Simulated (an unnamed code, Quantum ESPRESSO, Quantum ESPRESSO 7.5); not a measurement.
**Tuning the work function of Al(111)**

Which overlayers raise and which lower the work function of Al(111), and does electronegativity predict it?

Main program and level: Quantum ESPRESSO 7.5; plane-wave DFT, PBE, GBRV ultrasoft pseudopotentials (geometry by the unnamed code with PAW datasets; geometry under PBE).

Experimental background.

For Al (clean (111) face), “Properties of real metallic surfaces: Effects of density functional semilocality and van der Waals nonlocality” (2017, arxiv:1702.08515) quotes earlier work: work function (clean (111) face) 4.32 eV.

### 1. The starting structure

The cell holds 5 atoms: 5 Al. Cell: a = 2.864 Å, b = 2.864 Å, c = 25.353 Å, α = 90.0°, β = 90.0°, γ = 60.0°. It derives from Al. Vacuum lies along c.

This is the clean slab. Each overlayer is one atom a surface cell, set on the fcc site and held there by symmetry.

### 2. Geometry from the unnamed code, clean face

A relaxation in the unnamed code fixes the structure of this slab for the runs on it.

input.yaml

```yaml
crystal:
  lattice:
    - [2.8637824638, 0.0, 0.0]
    - [1.4318912319, 2.4801083646, 0.0]
    - [0.0, 0.0, 25.3530743609]
  atoms:
    - { symbol: Al, position: [0.6666666667, 0.6666666667, 0.315543586] }
    - { symbol: Al, position: [0.0, 0.0, 0.407771793] }
    - { symbol: Al, position: [0.3333333333, 0.3333333333, 0.5] }
    - { symbol: Al, position: [0.6666666667, 0.6666666667, 0.592228207] }
    - { symbol: Al, position: [0.0, 0.0, 0.684456414] }
kpoints:
  mp_grid: { grid: [12, 12, 1] }
hamiltonian:
  xc: pbe
scf:
  occupations: { method: fermi_dirac, width: 0.1 }
  convergence: { dr2_threshold: 1.0e-08 }
efield:
  axis: 3
  dipole_correction: true
  ramp_position: 0.97
  ramp_width: 0.04
relax:
  f_tol: 0.01
  constraints: [{ sites: [0, 1, 2] }]
output:
  write_potential: true
  write_density: true
  volumetric_format: npy
```

On the command line:

```
dft run input.yaml --threads 2 --pin off --max-ram 4096MiB --backend cpu --events-out ev --progress --plain --runs-dir out
```

Numbers of over 12 decimals in the logs are rounded to 6 here.

The program printed:

```text
Engine: dft, aarch64-unknown-linux-gnu
Pseudopotentials: kind: paw
Pseudopotential: Al, paw, valence charge 3, recommended cutoff 420 eV (normal), Al.paw
Functional definition: PBE
  parameter kappa = 0.804
  parameter beta = 0.066725
  exchange = pbe_x(kappa = kappa, mu = beta*pi^2/3)
  correlation = pbe_c(beta = beta)
Crystal: 5 atoms, lattice volume = 180.070 Å³
Basis set: ecut = 420 eV, 3541 PW (Γ), exchange–correlation on 40×40×360 points (8 copies of the dense FFT grid, shifted against one another)
Bands: 13, of which v1, the nominal top of the filled ones, is band 8 counted from 1 (7 counted from 0)
Symmetry: 6 space group operations
k-points: 19 of 144 (time reversal used)
Non-local potential: Al, projectors of the file, l = 0: 2, l = 1: 2, l = 2: 1
PAW form: soft (Blöchl's): semilocal exchange-correlation on the pseudo side does not see the compensation charge
PAW one-centre angular grid: Al, 110 points (default); XC on 64 Gauss nodes
Initial density: superposition of atomic densities (neutral atoms: chi_scale 0, normalization atom), corrected by the library's trained network
Initial wavefunctions: pseudopotential atomic-orbital guess
Functional: x = pbe(κ = 0.804, μ = 0.219515), c = pbe(β = 0.066725)
SCF iter   1: F=—  HF=-2686.826060 eV  |F-HF|=—  |Δ(HF+E_count)|=         —  Δρ=1.14e-3  dr2=3.70e-2  ethr=1.77e-3  p=0.000 e·Å  D=3.20e-4 V/Å  ΔV_dip=-0.01 eV  dr2_dipole=7.58e-5  V_vac-E_F(+/−)=3.97/3.98 eV  ⟨swp⟩=8.4  Hψ=2039  notcnv=0
efield: sawtooth ramp at fractional position 0.9700 (set: `efield.ramp_position`, or a place that a band, a saddle search or an elastic batch's reference lends), width 0.0400; the density the first Hamiltonian is built on has a dipole p = 0.000 e·Å; the dipole correction subtracts the counter field D = 3.20e-4 V/Å, which shifts the + side's vacuum level by -0.01 eV against the − side's; the planar-averaged density in the ramp window peaks in size at 9.1e-6 e/Å³
preconditioner: auto → LDOS  [metal: Δε(μ)=0.128 eV  Ē_g=6.771 eV  σ=0.100 eV  W_gap=0.31  n_scr=14 (ndim 8)  ℏωp=10.7 eV  f_vac=0.439  D(μ)=2.11/eV (n_scr^D=10)  β→1.0]
SCF iter   2: F=—  HF=-2686.824519 eV  |F-HF|=—  |Δ(HF+E_count)|=   1.54e-3  Δρ=3.28e-4  dr2=4.51e-4  ethr=2.47e-4  p=-0.000 e·Å  D=-6.21e-6 V/Å  ΔV_dip=0.00 eV  dr2_dipole=3.52e-6  V_vac-E_F(+/−)=4.11/4.10 eV  ⟨swp⟩=1.5  Hψ=438  notcnv=0  defer=5
SCF iter   3: F=—  HF=-2686.824647 eV  |F-HF|=—  |Δ(HF+E_count)|=   1.28e-4  Δρ=7.18e-5  dr2=9.28e-5  ethr=3.01e-6  p=0.000 e·Å  D=1.90e-5 V/Å  ΔV_dip=-0.00 eV  dr2_dipole=7.87e-9  V_vac-E_F(+/−)=4.12/4.12 eV  ⟨swp⟩=2.3  Hψ=440  notcnv=0  defer=5
SCF iter   4: F=—  HF=-2686.824624 eV  |F-HF|=—  |Δ(HF+E_count)|=   2.26e-5  Δρ=1.87e-5  dr2=5.79e-6  ethr=6.19e-7  p=0.000 e·Å  D=5.35e-6 V/Å  ΔV_dip=-0.00 eV  dr2_dipole=1.14e-8  V_vac-E_F(+/−)=4.12/4.12 eV  ⟨swp⟩=1.5  Hψ=271  notcnv=0  defer=5
SCF iter   5: F=—  HF=-2686.824625 eV  |F-HF|=—  |Δ(HF+E_count)|=   3.97e-7  Δρ=3.43e-6  dr2=5.19e-8  ethr=3.86e-8  p=0.000 e·Å  D=2.28e-6 V/Å  ΔV_dip=-0.00 eV  dr2_dipole=4.49e-10  V_vac-E_F(+/−)=4.12/4.12 eV  ⟨swp⟩=2.2  Hψ=334  notcnv=0  defer=5
SCF iter   6: F=-2686.824625 eV  HF=-2686.824625 eV  |F-HF|=4.81e-10  |Δ(HF+E_count)|=   1.41e-7  Δρ=1.10e-6  dr2=5.82e-9  ethr=6.67e-11  p=0.000 e·Å  D=7.51e-7 V/Å  ΔV_dip=-0.00 eV  dr2_dipole=3.64e-12  V_vac-E_F(+/−)=4.12/4.12 eV  ⟨swp⟩=9.9  Hψ=1666  notcnv=0
SCF 1 converged in 6 iterations: F = -2686.824625 eV  dr2 = 5.82e-9
  greatest PAW one-centre occupation: 0.462 electrons in one spin orbital (limit 2), on the Al atom at site 4 (counted from 0), in its partial waves of l = 0
relax step   1: F+E_penalty+E_count = -2686.82462478 eV  Δ(F+E_penalty+E_count) = +0.000e0 eV  max|allowed force component| = 7.746e-2 eV/Å  Δτ_max = 0.0000 Å  (6 SCF iters, accepted)
Initial density: handed on by an earlier stage of this run
Initial wavefunctions: those handed on with the density
iter 1 solved again at ethr=3.83e-5 eV; its pass at ethr=3.10e-3 eV (dr2=5.75e-3 eV) is discarded
SCF iter   1: F=—  HF=-2686.825877 eV  |F-HF|=—  |Δ(HF+E_count)|=         —  Δρ=4.63e-4  dr2=5.41e-3  ethr=3.83e-5  p=0.000 e·Å  D=7.50e-7 V/Å  ΔV_dip=-0.00 eV  dr2_dipole=1.30e-3  V_vac-E_F(+/−)=4.12/4.12 eV  ⟨swp⟩=1.2  Hψ=1038  notcnv=0  defer=5
efield: sawtooth ramp at fractional position 0.9700 (set: `efield.ramp_position`, or a place that a band, a saddle search or an elastic batch's reference lends), width 0.0400; the density the first Hamiltonian is built on has a dipole p = 0.000 e·Å; the dipole correction subtracts the counter field D = 7.50e-7 V/Å, which shifts the + side's vacuum level by -0.00 eV against the − side's; the planar-averaged density in the ramp window peaks in size at 3.6e-7 e/Å³
preconditioner: auto → LDOS  [metal: Δε(μ)=0.093 eV  Ē_g=6.757 eV  σ=0.100 eV  W_gap=0.23  n_scr=14 (ndim 8)  ℏωp=10.7 eV  f_vac=0.438  D(μ)=2.12/eV (n_scr^D=10)  β→1.0]
SCF iter   2: F=—  HF=-2686.825403 eV  |F-HF|=—  |Δ(HF+E_count)|=   4.75e-4  Δρ=3.17e-4  dr2=6.83e-4  ethr=3.61e-5  p=-0.000 e·Å  D=-1.12e-4 V/Å  ΔV_dip=0.00 eV  dr2_dipole=6.20e-6  V_vac-E_F(+/−)=4.12/4.12 eV  ⟨swp⟩=2.4  Hψ=369  notcnv=0  defer=5
SCF iter   3: F=—  HF=-2686.825333 eV  |F-HF|=—  |Δ(HF+E_count)|=   6.99e-5  Δρ=5.30e-5  dr2=3.00e-5  ethr=4.55e-6  p=0.000 e·Å  D=2.70e-4 V/Å  ΔV_dip=-0.01 eV  dr2_dipole=1.04e-6  V_vac-E_F(+/−)=4.11/4.12 eV  ⟨swp⟩=2.2  Hψ=388  notcnv=0  defer=5
SCF iter   4: F=—  HF=-2686.825291 eV  |F-HF|=—  |Δ(HF+E_count)|=   4.20e-5  Δρ=1.32e-5  dr2=7.38e-7  ethr=2.00e-7  p=0.000 e·Å  D=2.62e-4 V/Å  ΔV_dip=-0.01 eV  dr2_dipole=5.75e-8  V_vac-E_F(+/−)=4.11/4.12 eV  ⟨swp⟩=2.3  Hψ=392  notcnv=0  defer=5
SCF iter   5: F=—  HF=-2686.825292 eV  |F-HF|=—  |Δ(HF+E_count)|=   1.64e-6  Δρ=2.97e-6  dr2=3.64e-8  ethr=4.92e-9  p=0.000 e·Å  D=2.77e-4 V/Å  ΔV_dip=-0.01 eV  dr2_dipole=6.39e-11  V_vac-E_F(+/−)=4.11/4.12 eV  ⟨swp⟩=2.4  Hψ=386  notcnv=0  defer=5
SCF iter   6: F=-2686.825292 eV  HF=-2686.825292 eV  |F-HF|=3.97e-9  |Δ(HF+E_count)|=   3.42e-8  Δρ=6.91e-7  dr2=1.26e-9  ethr=6.67e-11  p=0.000 e·Å  D=2.78e-4 V/Å  ΔV_dip=-0.01 eV  dr2_dipole=3.16e-11  V_vac-E_F(+/−)=4.11/4.12 eV  ⟨swp⟩=9.3  Hψ=1584  notcnv=0
SCF 2 converged in 6 iterations: F = -2686.825292 eV  dr2 = 1.26e-9
relax step   2: F+E_penalty+E_count = -2686.82529234 eV  Δ(F+E_penalty+E_count) = -6.676e-4 eV  max|allowed force component| = 2.414e-2 eV/Å  Δτ_max = 0.0183 Å  (6 SCF iters, accepted)
SCF iter   1: F=—  HF=-2686.825424 eV  |F-HF|=—  |Δ(HF+E_count)|=         —  Δρ=1.11e-4  dr2=3.17e-4  ethr=1.90e-5  p=0.000 e·Å  D=2.78e-4 V/Å  ΔV_dip=-0.01 eV  dr2_dipole=7.61e-5  V_vac-E_F(+/−)=4.11/4.12 eV  ⟨swp⟩=2.5  Hψ=697  notcnv=0  defer=5
efield: sawtooth ramp at fractional position 0.9700 (set: `efield.ramp_position`, or a place that a band, a saddle search or an elastic batch's reference lends), width 0.0400; the density the first Hamiltonian is built on has a dipole p = 0.000 e·Å; the dipole correction subtracts the counter field D = 2.78e-4 V/Å, which shifts the + side's vacuum level by -0.01 eV against the − side's; the planar-averaged density in the ramp window peaks in size at 4.1e-7 e/Å³
preconditioner: auto → LDOS  [metal: Δε(μ)=0.090 eV  Ē_g=6.760 eV  σ=0.100 eV  W_gap=0.22  n_scr=14 (ndim 8)  ℏωp=10.7 eV  f_vac=0.439  D(μ)=2.14/eV (n_scr^D=10)  β→1.0]
SCF iter   2: F=—  HF=-2686.825397 eV  |F-HF|=—  |Δ(HF+E_count)|=   2.64e-5  Δρ=7.68e-5  dr2=3.83e-5  ethr=2.11e-6  p=0.000 e·Å  D=3.02e-4 V/Å  ΔV_dip=-0.01 eV  dr2_dipole=7.12e-8  V_vac-E_F(+/−)=4.11/4.12 eV  ⟨swp⟩=1.5  Hψ=444  notcnv=0  defer=5
SCF iter   3: F=—  HF=-2686.825360 eV  |F-HF|=—  |Δ(HF+E_count)|=   3.70e-5  Δρ=1.18e-5  dr2=1.48e-6  ethr=2.55e-7  p=0.000 e·Å  D=2.18e-4 V/Å  ΔV_dip=-0.01 eV  dr2_dipole=7.20e-8  V_vac-E_F(+/−)=4.12/4.12 eV  ⟨swp⟩=2.4  Hψ=394  notcnv=0  defer=5
SCF iter   4: F=—  HF=-2686.825359 eV  |F-HF|=—  |Δ(HF+E_count)|=   9.96e-7  Δρ=2.85e-6  dr2=3.60e-8  ethr=9.88e-9  p=0.000 e·Å  D=2.19e-4 V/Å  ΔV_dip=-0.01 eV  dr2_dipole=2.57e-9  V_vac-E_F(+/−)=4.12/4.12 eV  ⟨swp⟩=2.3  Hψ=385  notcnv=0  defer=5
SCF iter   5: F=-2686.825359 eV  HF=-2686.825359 eV  |F-HF|=2.47e-9  |Δ(HF+E_count)|=   2.90e-8  Δρ=7.34e-7  dr2=1.76e-9  ethr=6.67e-11  p=0.000 e·Å  D=2.15e-4 V/Å  ΔV_dip=-0.01 eV  dr2_dipole=6.79e-12  V_vac-E_F(+/−)=4.12/4.12 eV  ⟨swp⟩=9.4  Hψ=1552  notcnv=0
SCF 3 converged in 5 iterations: F = -2686.825359 eV  dr2 = 1.76e-9
relax step   3: F+E_penalty+E_count = -2686.82535927 eV  Δ(F+E_penalty+E_count) = -6.693e-5 eV  max|allowed force component| = 6.446e-4 eV/Å  Δτ_max = 0.0038 Å  (5 SCF iters, accepted)
NSCF: frozen V_eff on 19 k-points
the band table was solved once a step of the walk had ended and its energy, with any forces and stress, was formed, with the checks that follow a solve (2343 applications of the Hamiltonian). They found nothing against the state; the energy, forces and stress were not computed again (output.eigenvalues in the input reference)
WARN: The output density's exchange-correlation potential varies sharply where the density is thin. Do not read a vacuum level from v_tot or v_xc, or from such a field of the output density. On a cell that repeats whose density bears no net charge and no dipole along the vacuum's axis use v_es (v_loc + v_h of the components); under efield.dipole_correction with no amplitude use v_es + v_field, which holds any externa [...]
SCF converged after 5 iterations
Free energy (F): -2686.825359 eV
Harris-Foulkes:  -2686.825359 eV  (|F-HF|=2.47e-9)
Internal energy: -2686.756086 eV  (E = F + TS)
E sigma→0 (E₀):  -2686.790723 eV
Entropy (-TS):   -0.069273 eV (-13.855 meV/atom)
Fermi energy:    1.465533 eV
Dipole field:    D = 0.000211 V/Å  (p = 0.000210 e·Å, saw-weighted, corrected)
Work function:   Φ+ = 4.1155 eV   Φ− = 4.1208 eV
Levels:          The Fermi level and band energies are counted from a zero that moves with the ramp; work functions are not
--- Per-component energies (eV) ---
  E_band       = -41.031386
  E_kinetic    = 109.612306
  E_local      = -3487.417356  (includes V_loc(G=0)·N_el)
  E_nonlocal   = 51.955049
  E_hartree    = 1722.258931
  E_xc         = -196.263795
  E_vxc        = -141.551363  (∫ρ·V_xc dr)
  E_paw        = -2336.482296  (= ΣΔE_a)
  E_vpaw       = -18.147027  (= ΣTr[D̂ρ^β])
  E_aug_tail   = -0.000011  (compensation charges beyond the density's cutoff)
  E_efield     = 0.000000  (sawtooth field / dipole correction)
  E_vefield    = -0.000806  (∫n·V_field dr)
  E_ewald      = 1449.581085
  E_smearing   = -0.069273  (= −TS)
  E_closure    = 0.000000  (closes the sum)
  Σ components = -2686.825359   (vs F -2686.825359, Δ=0.00e0)
--- Forces (eV/Å), atoms counted from 1 ---
  atom   1  Al     0.00000000     0.00000000    -0.05532792
  atom   2  Al     0.00000000     0.00000000     0.07598101
  atom   3  Al    -0.00000000     0.00000000    -0.02100335
  atom   4  Al    -0.00000000    -0.00000000    -0.00029237
  atom   5  Al    -0.00000000    -0.00000000     0.00064456
  max |Σ_I F_I| component: 1.93e-6 eV/Å
--- Band table (eV; the first three rows and the last of 19) ---
  k-point 0: bands = [... 4 lower, -4.1557, -2.1057, 0.3065, 2.6626, 4.4940, 5.4646, 5.7282, 7.2196, ... 1 higher]
  k-point 1: bands = [... 4 lower, -3.9918, -1.9493, 0.4624, 2.8160, 4.6516, 5.6270, 5.8909, 7.3702, ... 1 higher]
  k-point 2: bands = [... 4 lower, -3.5021, -1.4811, 0.9256, 3.2616, 5.0930, 6.0709, 6.3305, 6.7648, ... 1 higher]
  k-point 18: bands = [... 4 lower, -0.9265, -0.9179, -0.1041, -0.0942, 0.4034, 1.1825, 2.1224, 2.1330, ... 1 higher]
--- Relaxed structure (3 steps of the walk, 3 accepted, 0 SCFs on fresh bases) ---
  F+E_penalty+E_count = -2686.82535927 eV   max|allowed force component| = 6.446e-4 eV/Å
  atoms:
    - { symbol: Al, position: [0.666667, 0.666667, 0.315543586] }
    - { symbol: Al, position: [0.0, 0.0, 0.407771793] }
    - { symbol: Al, position: [0.333333, 0.333333, 0.5] }
    - { symbol: Al, position: [0.666667, 0.666667, 0.591899] }
    - { symbol: Al, position: [3.742622955816833e-19, 0, 0.685028] }
```

It took 5.3 s on 2 threads of Arm Neoverse V2, shared host; peak memory 0.35 GiB.

Step by step:

```csv
step,energy less that of the first step (eV),largest force component (eV/Å)
1,0.0000,0.0775
2,-0.0007,0.0241
3,-0.0007,0.0006
```

Forces are held to the 6 operations that the run works with; a distortion that breaks them can't arise in this run.

The atoms that moved most (Å):

```csv
atom,dx,dy,dz,length
Al5,0.000,0.000,0.014,0.014
Al4,0.000,0.000,-0.008,0.008
```

Final coordinates:

```xyz
5
Lattice="2.8638 0.0000 0.0000 1.4319 2.4801 0.0000 0.0000 0.0000 25.3531" Properties=species:S:1:pos:R:3
Al    2.8638    1.6534    8.0000
Al    0.0000    0.0000   10.3383
Al    1.4319    0.8267   12.6765
Al    2.8638    1.6534   15.0065
Al    0.0000    0.0000   17.3676
```

 Held were the atoms numbered 1, 2 and 3; the forces quoted are those on the free ones.

Read from the output:

* free energy: -2686.8254 eV
* energy at zero smearing: -2686.7907 eV
* smearing term TS: 0.06927 eV
* Fermi energy: 1.466 eV
* symmetry operations: 6
* work function of the upper face: 4.115 eV
* work function of the lower face: 4.121 eV
* dipole along the normal: 2.10e-4 e·Å

[end of part 1 of 7]

[Logs are printed without paths, hosts, clocks, repeated set-up lines and the standing remarks that a program may print on its own settings, such as how far it seeks lower states.]

[Hosts, paths, dates, database ids (printed as entryN), source tags and the programs' standing remarks are cut or masked in the printed files.]

[Maps of the electrostatic potential energy from the unnamed code leave out the sawtooth potential of an applied field or a dipole correction, so their vacuum need not be flat; planar profiles and work functions include it.]
